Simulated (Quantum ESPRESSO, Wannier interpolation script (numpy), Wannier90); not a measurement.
# MnO: anisotropy of the anomalous Hall effect, part 2 of 2

Aim: see how the Hall vector of MnO follows the direction of the moments.

Quantum ESPRESSO and Wannier90; PBE, plane waves, spinors with spin–orbit coupling; Wannier interpolation.

So far. Step 6 (Interpolation on dense meshes): On the meshes from coarse to fine the spin Hall component z:xy at 300 K reads -8, -6 and -7 (hbar/e) S/cm. The value is small, and the last step changes it by about 1. Step 7 (SCF on spinors, Quantum ESPRESSO): The run ends ferromagnetic, in the typed pattern.

### Step 9. Interpolation on dense meshes

Level of this step: Wannier interpolation of PBE plane-wave DFT on spinors with spin-orbit coupling, PseudoDojo norm-conserving fully relativistic potentials; rigid bands, intrinsic parts; majority spin along the axis (Wannier interpolation script (numpy)).

The same sums are made on Wannier90's model.

berry.in reads:

```
seed = w
model = wannier90
reduce_mesh = true
fermi_energy = 13.40999
temperature = 300
threads = 4
electrons = 13
moments = 2.373 2.373 2.373  0.142 0.142 0.142
meshes = 40 40 40  80 80 80  120 120 120
outer_window = -7.0 33.93
frozen_window = -7.0 16.41
broadening = 0.05
plane = -0.0 -0.5 -0.5  0 1 0  0 0 1
plane_points = 61
node_window = 0.2
node_mesh = 14
```

Started as:

```sh
python berry.py berry.in
```

The program printed:

```text
Wannier interpolation of Berry-phase quantities

 bands 32, functions 20, k-points 125 (5 5 5), neighbours 8
 states in the outer window: 28 to 31; frozen: 16 to 20
 subspace: Omega_I = 13.6757 A^2 [...]; least singular value of the projections 3.34e-01; [...]; share on the trial orbitals 0.9931
 total spread 15.2123 A^2
   n      centre (A)                     spread (A^2)
   1   -0.0001    0.0002   -0.0002     2.0052
   2   -0.0003    0.0002    0.0002     2.1045
   3    0.0000    0.0000    0.0000     0.5309
   4    0.0000    0.0000    0.0000     0.6094
   5   -0.0002    0.0000    0.0004     0.6113
   6   -0.0001    0.0000   -0.0003     0.7395
[...]
sums are averaged over 12 operations of the point group (6 with time reversal)
 Fermi level of the model for 13 electrons at 300 K: 13.3969 eV (-13 meV from the typed one)
 model ready after 5 s

 anomalous Hall conductivity at the Fermi level (S/cm)
   mesh            T = 0: yz          zx          xy    |  T: yz          zx          xy       seconds   points summed
   40   40   40          2.8         2.8         2.8  |         2.6         2.6         2.6       8.0     64000
   80   80   80          4.8         4.8         4.8  |       -84.9       -84.9       -84.9       6.7     52125
  120  120  120         -4.6        -4.6        -4.6  |       -21.4       -21.4       -21.4      21.5    164125
 mesh 40 40 40: spin Hall z:xy x:yz y:zx      -4.3      -4.3      -4.3; orbital    -264.5    -264.5    -264.5; Nernst   0.035   0.035   0.035
 mesh 80 80 80: spin Hall z:xy x:yz y:zx      -2.4      -2.4      -2.4; orbital    -268.6    -268.6    -268.6; Nernst  -0.390  -0.390  -0.390
 mesh 120 120 120: spin Hall z:xy x:yz y:zx      -3.1      -3.1      -3.1; orbital    -266.0    -266.0    -266.0; Nernst  -0.102  -0.102  -0.102
 largest part removed by the averaging on the shifted mesh 40 40 40 (noise of model and mesh): ahc 7, shc 0, ohc 11

 at the Fermi level, T = 300 K: states below 13.000, density of states 0.963 /eV a cell
 anomalous Nernst conductivity yz zx xy (A/(m K)):    -0.102    -0.102    -0.102
 plasma energies xx yy zz (eV):    3.298    3.298    3.298
 spin moment of the model (muB):    2.793    2.793    2.793
 orbital moment about the atoms (muB):   0.0037   0.0037   0.0037
 spin Hall conductivity ((hbar/e) S/cm); rows current, columns field
   x         0.0       -0.3        0.3
             0.0        0.1       -3.1
             0.0        3.1       -0.1
   y        -0.1        0.0        3.1
             0.3        0.0       -0.3
            -3.1        0.0        0.1
   z         0.1       -3.1        0.0
             3.1       -0.1        0.0
            -0.3        0.3        0.0
 orbital (atom-centred) Hall conductivity ((hbar/e) S/cm); rows current, columns field
   x         0.0       -0.7        0.7
             1.9        1.2     -266.0
            -1.9      266.0       -1.2
   y        -1.2       -1.9      266.0
             0.7        0.0       -0.7
          -266.0        1.9        1.2
   z         1.2     -266.0        1.9
           266.0       -1.2       -1.9
            -0.7        0.7        0.0
[...]
curvature map on 61 x 61 points: largest |Omega| x y z (A^2)      279.5      387.7      384.7

 touching points of neighbouring bands within 0.2 eV: 5 found (1 s; the search isn't exhaustive)
    k (fractional)              lower band  E-EF (eV)  Chern number
  -0.4922  -0.4317  -0.4920       12       0.024 line or unresolved
  -0.4827   0.0221   0.0213       12       0.106 line or unresolved
   0.0269  -0.4646   0.0286       12       0.098 line or unresolved
  -0.0016  -0.0228  -0.4992       12       0.107 line or unresolved
   0.1073  -0.3797   0.1072       12      -0.168 line or unresolved

 done after 43 s
```

Wall time 43 s (4 threads of AMD EPYC 9R14 (Zen 4), shared host); peak memory 0.24 GiB; 2.7 min of CPU time.

The model follows the run's bands within 1.5 eV of the Fermi energy to 48 meV r.m.s. and 259 meV at worst, inside the 50 and 400 meV that were set as limits.

On the meshes from coarse to fine the Hall conductivity along the spin axis at 300 K reads 5, -147 and -37 S/cm. The last step changes it by about 296 %, so the sum is not converged.

T = 300 K, mesh [120, 120, 120]. Table of anomalous Hall conductivity, yz = zx = xy by shift of the Fermi energy, zero at the neutral filling:

```csv
shift of the Fermi energy (eV),"anomalous Hall conductivity, yz = zx = xy (S/cm)"
-1.50,-38
-1.40,-47.6
-1.30,-6.6
-1.20,1.7
-1.10,3.6
-1.00,-11.6
-0.90,-21.6
-0.80,-19.1
-0.65,-8.8
-0.55,-0.8
-0.45,16.5
-0.35,26.9
-0.25,-6.7
-0.15,-32.7
-0.05,-36.6
0.00,-21.4
0.05,-19.1
0.15,-4.4
0.25,-2.4
0.35,-2.8
0.45,-3.3
0.55,-4
0.65,-5.7
0.80,-12.1
0.90,-26.3
1.00,-18.9
1.10,-33.5
1.20,-52.3
1.30,-57
1.40,-68.4
1.50,-121
```

### Step 10. Trends

```csv
run,Hall conductivity along the spin axis (S/cm),"miss along the path near the Fermi energy, r.m.s. (eV)",Hall vector (S/cm)
"spin along (0.00, 0.00, 1.00)",-21,0.0485,"(0, 0, -21)"
"spin along (0.58, 0.58, 0.58)",-37,0.0475,"(-21, -21, -21)"
```

### Step 11. Summary of results

| Quantity | Value |
| --- | --- |
| Hall conductivity along the spin axis, spin along (0.00, 0.00, 1.00) | -21 S/cm, in doubt |
| Hall conductivity along the spin axis, spin along (0.58, 0.58, 0.58) | -37 S/cm, in doubt |

The part along the spin axis is -21 and -37 S/cm for the axes in turn; the spread, 16, is no larger than the last mesh step of the sums (110), so no anisotropy is resolved. In doubt for spin along (0.00, 0.00, 1.00): the Hall value (not converged in the mesh). In doubt for spin along (0.58, 0.58, 0.58): the Hall value (not converged in the mesh). The free energies of the axes agree within 0.05 meV a cell, too close to name an easy axis. Only the intrinsic part is computed; wherever there are carriers, scattering adds side-jump and skew parts of either sign. The typed magnetic state was kept; it was not shown to be the lowest, and a real sample may order otherwise. Without a Hubbard U, semilocal functionals describe the d shells of such compounds poorly.

[Logs and program files are shortened in this print: banners, set-up blocks, solver, clock and traceback lines can be left out without a mark of their own.]

[Logs are printed without paths, hosts, clocks, repeated set-up lines and the standing remarks that a program may print on its own settings, such as how far it seeks lower states.]

[Hosts, paths, dates, database ids (printed as entryN), source tags and the programs' standing remarks are cut or masked in the printed files.]

[Where a cell is said to come from a database of computed structures, the database is the Materials Project.]

[Lattice constants of own cells that a recipe calls measured were typed without a cited source.]

[This study's Quantum ESPRESSO runs used version 7.5.]
